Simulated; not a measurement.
## 7Li NMR of paramagnetic Li2TiFeO4

Wanted: contact shifts and dipolar anisotropies of 7Li, 17O and 47Ti in paramagnetic Li2TiFeO4 at 298 K.

Main program and level: unnamed code; DFT, PBEsol+U, plane-wave PAW, default files (PAW set soft_2), collinear spin, scalar-relativistic.

## Step 1: The structure

The cell holds 16 atoms: 2 Fe, 2 Ti, 8 O and 4 Li. Cell: a = 5.266 Å, b = 5.979 Å, c = 6.007 Å, α = 60.2°, β = 72.6°, γ = 89.9°.

The cell is a computed entry of the Materials Project; it need not be the form that is stable at ambient conditions. The atoms were relaxed beforehand at this level of theory at fixed cell, with all moments parallel.

## Step 2: All moments parallel

The hyperfine field is read from the state with all Fe moments parallel, which stands for the saturated paramagnet. A Hubbard U holds the open shell closer to the ion than the plain functional does, which changes how much spin reaches the ligands.

File input.yaml:

```yaml
crystal:
  lattice:
    - [5.2655412832, 0.0, 0.0]
    - [0.0071828021, 5.9787200512, 0.0]
    - [1.7954811512, 2.9854279962, 4.8935474823]
  atoms:
    - { symbol: Fe, position: [0.0, 0.0, 0.5], spin: 4.0 }
    - { symbol: Fe, position: [0.0, 0.5, 0.5], spin: 4.0 }
    - { symbol: Ti, position: [0.5277970425, 0.2561868923, 0.4876309992] }
    - { symbol: Ti, position: [0.4722029575, 0.7438131077, 0.5123690008] }
    - { symbol: O, position: [0.720817766, 0.6091202684, 0.2678574742] }
    - { symbol: O, position: [0.7209860183, 0.1225230244, 0.2678415451] }
    - { symbol: O, position: [0.279182234, 0.3908797316, 0.7321425258] }
    - { symbol: O, position: [0.2790139817, 0.8774769756, 0.7321584549] }
    - { symbol: O, position: [0.2815682371, 0.8679079252, 0.2642976602] }
    - { symbol: O, position: [0.2523119981, 0.352865578, 0.2940029971] }
    - { symbol: O, position: [0.7184317629, 0.1320920748, 0.7357023398] }
    - { symbol: O, position: [0.7476880019, 0.647134422, 0.7059970029] }
    - { symbol: Li, position: [0.5001354116, 0.7534110026, 2.98297e-05] }
    - { symbol: Li, position: [0.4998645884, 0.2465889974, 0.9999701703] }
    - { symbol: Li, position: [0.0, 0.0, 0.0] }
    - { symbol: Li, position: [0.0, 0.5, 0.0] }
magnetization:
  spin_polarized: true
kpoints:
  mp_grid: { grid: [5, 5, 5] }
scf:
  lower_state_search: "off"
  occupations: { method: fermi_dirac, width: 0.02 }
hamiltonian:
  xc: pbesol
  hubbard: [{ species: Fe, l: d, u_eff: 4 }]
output:
  efg:
    contact_densities: true
    quadrupole_moments_barn: { Ti: 0.302, O: -0.02558, Li: -0.0401 }
  forces: false
  write_density: true
  write_potential: true
  elf: true
  volumetric_format: npy
```

Run with:

```bash
$ dft run input.yaml --threads 4 --pin off --max-ram 8192MiB --backend cpu --events-out ev --progress --plain --runs-dir out
```

Numbers of over 12 decimals in the logs are rounded to 6 here.

Log:

```text
[a pick of lines, long numbers rounded; other set-up, energy and force rows are left out]
Functional definition: PBEsol
Crystal: 16 atoms, lattice volume = 154.055 Å³
Basis set: ecut = 420 eV, 3001 PW (Γ)
Symmetry: 2 space group operations
Magnetic group: BNS 2.4 (UNI 4), of the structure as read, at distance tolerance 5.4e-5 Å
k-points: 63 of 125
Functional: x = pbesol(κ = 0.804, μ = 0.123457), c = pbesol(β = 0.046)
SCF iter   1: F=—  HF=-19160.544808 eV  |F-HF|=—  |Δ(HF+E_count)|=         —  Δρ=1.54e-1 (↑6.31e-2 ↓1.54e-1)  dr2=6.74e1  dr2_m=3.51e0  M=6.548 μB ∫|m|=6.550 μB  β_m=0.30  ethr=3.10e-3  ⟨swp⟩=6.0  Hψ=32359  notcnv=0  defer=209
preconditioner: auto → Kerker (q_TF=auto, 2.602 Å⁻¹)  [metal: Δε(μ)=0.002 eV  Ē_g=10.786 eV  σ=0.020 eV  W_gap=0.03  n_scr=50 (ndim 8)  ℏωp=26.1 eV  f_vac=0.000  D(μ)=12.26/eV (n_scr^D=142)]
SCF iter   2: F=—  HF=-19155.193514 eV  |F-HF|=—  |Δ(HF+E_count)|=    5.35e0  Δρ=4.72e-2 (↑2.25e-2 ↓4.72e-2)  dr2=4.83e0  dr2_m=6.63e-1  M=8.172 μB ∫|m|=9.071 μB  β_m=0.30  ethr=3.10e-3  ⟨swp⟩=2.8  Hψ=20560  notcnv=0  defer=1504
SCF iter   3: F=—  HF=-19155.309177 eV  |F-HF|=—  |Δ(HF+E_count)|=   1.16e-1  Δρ=3.12e-2 (↑1.67e-2 ↓3.12e-2)  dr2=1.63e0  dr2_m=2.99e-1  M=8.000 μB ∫|m|=8.356 μB  β_m=0.30  ethr=3.10e-3  ⟨swp⟩=2.2  Hψ=14647  notcnv=0  defer=1478
SCF iter   4: F=—  HF=-19155.848659 eV  |F-HF|=—  |Δ(HF+E_count)|=   5.39e-1  Δρ=2.41e-2 (↑1.12e-2 ↓2.41e-2)  dr2=9.07e-1  dr2_m=1.81e-1  M=8.000 μB ∫|m|=8.263 μB  β_m=0.30  ethr=1.40e-3  ⟨swp⟩=2.0  Hψ=12352  notcnv=0  defer=1506
SCF iter   5: F=—  HF=-19156.195796 eV  |F-HF|=—  |Δ(HF+E_count)|=   3.47e-1  Δρ=1.86e-2 (↑8.41e-3 ↓1.86e-2)  dr2=5.67e-1  dr2_m=1.04e-1  M=8.000 μB ∫|m|=8.213 μB  β_m=0.65  ethr=7.82e-4  ⟨swp⟩=2.5  Hψ=10231  notcnv=0  defer=1506
SCF iter   6: F=—  HF=-19156.673227 eV  |F-HF|=—  |Δ(HF+E_count)|=   4.77e-1  Δρ=2.19e-3 (↑2.15e-3 ↓2.19e-3)  dr2=3.90e-2  dr2_m=1.62e-3  M=8.000 μB ∫|m|=8.086 μB  β_m=0.79  ethr=4.88e-4  ⟨swp⟩=2.7  Hψ=18534  notcnv=0  defer=1531
SCF iter   7: F=—  HF=-19156.674157 eV  |F-HF|=—  |Δ(HF+E_count)|=   9.30e-4  Δρ=1.82e-3 (↑1.82e-3 ↓1.34e-3)  dr2=2.24e-2  dr2_m=2.06e-4  M=8.000 μB ∫|m|=8.080 μB  β_m=0.80  ethr=3.36e-5  ⟨swp⟩=2.3  Hψ=15541  notcnv=0  defer=1531
SCF iter   8: F=—  HF=-19156.671571 eV  |F-HF|=—  |Δ(HF+E_count)|=   2.59e-3  Δρ=1.04e-3 (↑1.00e-3 ↓1.04e-3)  dr2=8.67e-3  dr2_m=9.10e-5  M=8.000 μB ∫|m|=8.075 μB  β_m=0.83  ethr=1.93e-5  ⟨swp⟩=2.6  Hψ=16121  notcnv=0  defer=1531
SCF iter   9: F=—  HF=-19156.670290 eV  |F-HF|=—  |Δ(HF+E_count)|=   1.28e-3  Δρ=4.11e-4 (↑4.11e-4 ↓3.76e-4)  dr2=2.18e-3  dr2_m=1.53e-5  M=8.000 μB ∫|m|=8.073 μB  β_m=0.91  ethr=7.47e-6  ⟨swp⟩=2.5  Hψ=12677  notcnv=0  defer=1531
SCF iter  10: F=—  HF=-19156.669860 eV  |F-HF|=—  |Δ(HF+E_count)|=   4.31e-4  Δρ=4.18e-4 (↑3.71e-4 ↓4.18e-4)  dr2=6.43e-4  dr2_m=1.74e-5  M=8.000 μB ∫|m|=8.073 μB  β_m=0.79  ethr=1.88e-6  ⟨swp⟩=2.1  Hψ=13191  notcnv=0  defer=1531
SCF iter  11: F=—  HF=-19156.669758 eV  |F-HF|=—  |Δ(HF+E_count)|=   1.01e-4  Δρ=1.68e-4 (↑8.48e-5 ↓1.68e-4)  dr2=9.69e-5  dr2_m=5.94e-6  M=8.000 μB ∫|m|=8.073 μB  β_m=0.87  ethr=5.55e-7  ⟨swp⟩=2.1  Hψ=15594  notcnv=0  defer=1531
SCF iter  12: F=—  HF=-19156.669778 eV  |F-HF|=—  |Δ(HF+E_count)|=   1.95e-5  Δρ=1.21e-4 (↑8.24e-5 ↓1.21e-4)  dr2=4.59e-5  dr2_m=3.04e-6  M=8.000 μB ∫|m|=8.074 μB  β_m=0.94  ethr=8.35e-8  ⟨swp⟩=2.0  Hψ=13459  notcnv=0  defer=1531
SCF iter  13: F=—  HF=-19156.669798 eV  |F-HF|=—  |Δ(HF+E_count)|=   2.05e-5  Δρ=1.15e-4 (↑8.10e-5 ↓1.15e-4)  dr2=3.18e-5  dr2_m=2.07e-6  M=8.000 μB ∫|m|=8.074 μB  β_m=0.94  ethr=3.96e-8  ⟨swp⟩=2.0  Hψ=15601  notcnv=0  defer=1531
SCF iter  14: F=—  HF=-19156.669809 eV  |F-HF|=—  |Δ(HF+E_count)|=   1.09e-5  Δρ=7.03e-5 (↑2.36e-5 ↓7.03e-5)  dr2=5.69e-6  dr2_m=1.52e-6  M=8.000 μB ∫|m|=8.075 μB  β_m=0.97  ethr=2.75e-8  ⟨swp⟩=2.0  Hψ=15101  notcnv=0  defer=1531
SCF iter  15: F=—  HF=-19156.669820 eV  |F-HF|=—  |Δ(HF+E_count)|=   1.12e-5  Δρ=5.81e-5 (↑1.55e-5 ↓5.81e-5)  dr2=2.57e-6  dr2_m=1.10e-6  M=8.000 μB ∫|m|=8.075 μB  β_m=0.85  ethr=4.91e-9  ⟨swp⟩=2.0  Hψ=15605  notcnv=0  defer=1531
SCF iter  16: F=—  HF=-19156.669841 eV  |F-HF|=—  |Δ(HF+E_count)|=   2.05e-5  Δρ=4.58e-5 (↑1.62e-5 ↓4.58e-5)  dr2=2.33e-6  dr2_m=6.21e-7  M=8.000 μB ∫|m|=8.075 μB  β_m=0.99  ethr=2.21e-9  ⟨swp⟩=2.5  Hψ=16000  notcnv=0  defer=1531
SCF iter  17: F=—  HF=-19156.669851 eV  |F-HF|=—  |Δ(HF+E_count)|=   9.63e-6  Δρ=3.86e-5 (↑1.94e-5 ↓3.86e-5)  dr2=3.18e-6  dr2_m=3.89e-7  M=8.000 μB ∫|m|=8.075 μB  β_m=0.34  ethr=2.01e-9  ⟨swp⟩=2.5  Hψ=15713  notcnv=0  defer=1531
SCF iter  18: F=—  HF=-19156.669858 eV  |F-HF|=—  |Δ(HF+E_count)|=   7.40e-6  Δρ=2.45e-5 (↑5.26e-6 ↓2.45e-5)  dr2=5.11e-7  dr2_m=2.04e-7  M=8.000 μB ∫|m|=8.075 μB  β_m=0.80  ethr=2.01e-9  ⟨swp⟩=2.5  Hψ=15761  notcnv=0  defer=1531
SCF iter  19: F=—  HF=-19156.669867 eV  |F-HF|=—  |Δ(HF+E_count)|=   8.55e-6  Δρ=1.01e-5 (↑5.85e-6 ↓1.01e-5)  dr2=3.07e-7  dr2_m=2.77e-8  M=8.000 μB ∫|m|=8.075 μB  β_m=0.93  ethr=4.40e-10  ⟨swp⟩=3.2  Hψ=20730  notcnv=0  defer=1531
SCF iter  20: F=-19156.669867 eV  HF=-19156.669867 eV  |F-HF|=1.53e-8  |Δ(HF+E_count)|=   5.48e-7  Δρ=6.78e-6 (↑3.25e-6 ↓6.78e-6)  dr2=8.81e-8  dr2_m=1.12e-8  M=8.000 μB ∫|m|=8.075 μB  ethr=8.62e-11  ⟨swp⟩=8.7  Hψ=42979  notcnv=0
SCF 1 converged in 20 iterations: F = -19156.669867 eV  dr2 = 8.81e-8
SCF converged after 20 iterations
Magnetization: 8.0000 μB (62.0000 up, 54.0000 down)
Absolute magnetization: 8.0801 μB (∫|ρ↑−ρ↓|, with the PAW one-centre terms)
Per-site moments (μB) at R_I (Å): [(3.374512, 0.842778), (3.372877, 0.842073), (0.00429844, 0.779535), (0.00429844, 0.779535), (0.038062, 0.789204), (0.038191, 0.789286), (0.038062, 0.789204), (0.038191, 0.789286), (0.066533, 0.779535), (0.095020, 0.838193), (0.066533, 0.779535), (0.095020, 0.838193), (0.00530187, 0.855375), (0.00530187, 0.855375), (-0.00205247, 0.926090), (-0.0012239, 0.904064)]
Free energy (F): -19156.669867 eV
Fermi energy:    9.454715 eV
--- PAW observables at the nuclei: V_zz in 10²¹ V/m², potentials from the cell's mean, atoms counted from 1 ---
  atom   1  Fe V_zz =   +13.184747   η = 0.4273   by run symmetry: allowed
            electrostatic potential = -3203.468903 V   contact ρ = 100332.138894 e/Å³   contact ρ_s (e/Å³): all electrons -3.434291, valence +5.462541
  atom   2  Fe V_zz =   +13.052393   η = 0.4341   by run symmetry: allowed
            electrostatic potential = -3203.467501 V   contact ρ = 100332.141515 e/Å³   contact ρ_s (e/Å³): all electrons -3.422203, valence +5.472913
  atom   3  Ti V_zz =    -4.192258   η = 0.5907   by run symmetry: allowed   C_q = -30.6132 MHz
            electrostatic potential = -2525.891554 V   contact ρ = 56644.986171 e/Å³   contact ρ_s (e/Å³): all electrons +0.050267, valence +0.063625
  atom   4  Ti V_zz =    -4.192258   η = 0.5907   by run symmetry: allowed   C_q = -30.6132 MHz
            electrostatic potential = -2525.891554 V   contact ρ = 56644.986171 e/Å³   contact ρ_s (e/Å³): all electrons +0.050267, valence +0.063625
  atom   5  O  V_zz =    +1.429123   η = 0.7749   by run symmetry: allowed   C_q = -0.8839 MHz
            electrostatic potential = -622.774164 V   contact ρ = 2143.621667 e/Å³   contact ρ_s (e/Å³): all electrons +0.387083, valence +0.449701
  atom   6  O  V_zz =    +1.448067   η = 0.7515   by run symmetry: allowed   C_q = -0.8957 MHz
            electrostatic potential = -622.776962 V   contact ρ = 2143.623270 e/Å³   contact ρ_s (e/Å³): all electrons +0.387188, valence +0.450060
  atom   7  O  V_zz =    +1.429123   η = 0.7749   by run symmetry: allowed   C_q = -0.8839 MHz
            electrostatic potential = -622.774164 V   contact ρ = 2143.621667 e/Å³   contact ρ_s (e/Å³): all electrons +0.387083, valence +0.449701
  atom   8  O  V_zz =    +1.448067   η = 0.7515   by run symmetry: allowed   C_q = -0.8957 MHz
            electrostatic potential = -622.776962 V   contact ρ = 2143.623270 e/Å³   contact ρ_s (e/Å³): all electrons +0.387188, valence +0.450060
  atom   9  O  V_zz =    -2.477956   η = 0.3610   by run symmetry: allowed   C_q = +1.5327 MHz
            electrostatic potential = -623.225393 V   contact ρ = 2143.868648 e/Å³   contact ρ_s (e/Å³): all electrons +0.732867, valence +0.841449
  atom  10  O  V_zz =    -0.484402   η = 0.0733   by run symmetry: allowed   C_q = +0.2996 MHz
            electrostatic potential = -623.276720 V   contact ρ = 2143.260820 e/Å³   contact ρ_s (e/Å³): all electrons +0.663887, valence +0.818810
  atom  11  O  V_zz =    -2.477956   η = 0.3610   by run symmetry: allowed   C_q = +1.5327 MHz
            electrostatic potential = -623.225393 V   contact ρ = 2143.868648 e/Å³   contact ρ_s (e/Å³): all electrons +0.732867, valence +0.841449
  atom  12  O  V_zz =    -0.484402   η = 0.0733   by run symmetry: allowed   C_q = +0.2996 MHz
            electrostatic potential = -623.276720 V   contact ρ = 2143.260820 e/Å³   contact ρ_s (e/Å³): all electrons +0.663887, valence +0.818810
  atom  13  Li V_zz =    +0.020312   η = 0.9707   by run symmetry: allowed   C_q = -0.0197 MHz
            electrostatic potential = -171.384222 V   contact ρ = 92.927392 e/Å³   contact ρ_s (e/Å³): all electrons +0.029956, valence +0.030007
  atom  14  Li V_zz =    +0.020312   η = 0.9707   by run symmetry: allowed   C_q = -0.0197 MHz
            electrostatic potential = -171.384222 V   contact ρ = 92.927392 e/Å³   contact ρ_s (e/Å³): all electrons +0.029956, valence +0.030007
  atom  15  Li V_zz =    +0.021487   η = 0.6504   by run symmetry: allowed   C_q = -0.0208 MHz
            electrostatic potential = -170.242325 V   contact ρ = 92.811157 e/Å³   contact ρ_s (e/Å³): all electrons -0.004326, valence -0.004200
  atom  16  Li V_zz =    +0.044807   η = 0.2604   by run symmetry: allowed   C_q = -0.0434 MHz
            electrostatic potential = -170.326909 V   contact ρ = 92.850132 e/Å³   contact ρ_s (e/Å³): all electrons -0.004541, valence -0.004515
--- Band table (eV; the first three rows and the last of 126) ---
  k-point 0 ↑: bands = ["-79.3651", "-79.3621", "-48.3645", "-48.3301", "-46.4562", "-46.4389", "-45.2815", "-45.2654", "-44.9202", "-44.9087", "-35.4695", "-35.4307", "-34.4727", "-34.4617", "-25.0007", "-24.8101", "-24.7331", "-24.7210", "-24.6828", "-24.6294", "-9.7896", "-8.9512", "-8.7484", "-8.6205", "-8.6153", "-8.5131", "-8.3570", "-8.2915", "2.1558", "2.4523", "2.5531", "3.0496", "3.1954", "3.2844", "3.3896" [...]
  k-point 1 ↑: bands = ["-79.3651", "-79.3621", "-48.3644", "-48.3301", "-46.4562", "-46.4389", "-45.2815", "-45.2654", "-44.9202", "-44.9087", "-35.4694", "-35.4305", "-34.4727", "-34.4618", "-25.0006", "-24.8099", "-24.7332", "-24.7210", "-24.6826", "-24.6294", "-9.7470", "-8.9339", "-8.7903", "-8.6406", "-8.6209", "-8.5599", "-8.3322", "-8.2838", "2.2001", "2.5778", "2.6098", "3.1250", "3.2301", "3.2990", "3.4177" [...]
  k-point 2 ↑: bands = ["-79.3650", "-79.3621", "-48.3643", "-48.3301", "-46.4562", "-46.4389", "-45.2815", "-45.2654", "-44.9202", "-44.9087", "-35.4691", "-35.4302", "-34.4727", "-34.4620", "-25.0004", "-24.8097", "-24.7333", "-24.7209", "-24.6822", "-24.6294", "-9.6692", "-8.8992", "-8.8270", "-8.6919", "-8.6797", "-8.6134", "-8.3247", "-8.2386", "2.2670", "2.6130", "2.8855", "3.2402", "3.3033", "3.3196", "3.5405" [...]
  k-point 62 ↓: bands = ["-75.1860", "-75.1829", "-48.3542", "-48.3268", "-41.7697", "-41.7505", "-41.3894", "-41.3770", "-41.2516", "-41.2381", "-35.4710", "-35.4321", "-34.4638", "-34.4548", "-24.9579", "-24.8013", "-24.7376", "-24.7067", "-24.6762", "-24.6574", "-9.3530", "-8.8116", "-8.7709", "-8.6467", "-8.3877", "-8.3324", "-8.2874", "-8.1044", "2.8760", "3.4572", "3.6631", "3.7733", "3.8834", "3.9737", "4.2129 [...]
Occupation matrices written to <dir>
```

Wall time 46 s (4 threads of Arm Neoverse V2, shared host); peak memory 1.6 GiB.

The cell holds 8.00 μB on 2 Fe, so S = 2.00. The contact field is B = (2μ₀/3) μB ρ_s, 7.769 T for 1 e/Å³, and A_iso = γB/(2πS) sums over all ions. The valence part leaves out the polarisation of the shells that the files keep in the core (H has none; for Li and Na most or all inner electrons count as valence):

```tsv
site	atom	atoms in cell	links to Fe	field (T)	valence part (T)	A_iso (MHz)
Li(1)	13	2	8 Fe through links of 89° (4) and 168 to 172° (6)	0.233	0.233	1.93
Li(2)	15	1	4 Fe through links of 83 to 85° (8)	-0.0336	-0.0326	-0.278
Li(3)	16	1	4 Fe through links of 86° (8)	-0.0353	-0.0351	-0.292
O(1)	5	4	bonded to 1 Fe at 2.20 Å	3.01	3.49	-8.68
O(2)	9	2	bonded to 2 Fe at 2.16 Å	5.69	6.54	-16.4
O(3)	10	2	bonded to 2 Fe at 2.04 Å	5.16	6.36	-14.9
Ti	3	2	4 Fe through links of 90 to 93° (6) and 101° (2)	0.391	0.494	-0.469
```

Spin density in the bc plane at fractional x = 0.000, with atoms of Fe and Li within 0.2 Å of it.

Ten even steps from '0' (0.0 e/Å³) to '9' (7.2 e/Å³), each cell a mean:
```
00000000000000000
00000000000000000
00000000000000000
00000000000000000
00000000000000000
00000000000000000
00000001200000011
51000003740000026
94000002972000015
33100000331000001
00000000000000000
00000000000000000
00000000000000000
00000000000000000
00000000000000000
00000000000000000
00000000000000000
```
Columns run along b (6.0 Å), rows up along c (6.0 Å). Atoms in or near the plane, at fractional coordinates: Fe at (0.00, 0.50), Fe at (0.50, 0.50), Li at (0.00, 0.00), Li at (0.50, 0.00).

(Part 1 of 2 ends here.)

[Logs are printed without paths, hosts, clocks, repeated set-up lines and the standing remarks that a program may print on its own settings, such as how far it seeks lower states.]

[Hosts, paths, dates, database ids (printed as entryN), source tags and the programs' standing remarks are cut or masked in the printed files.]
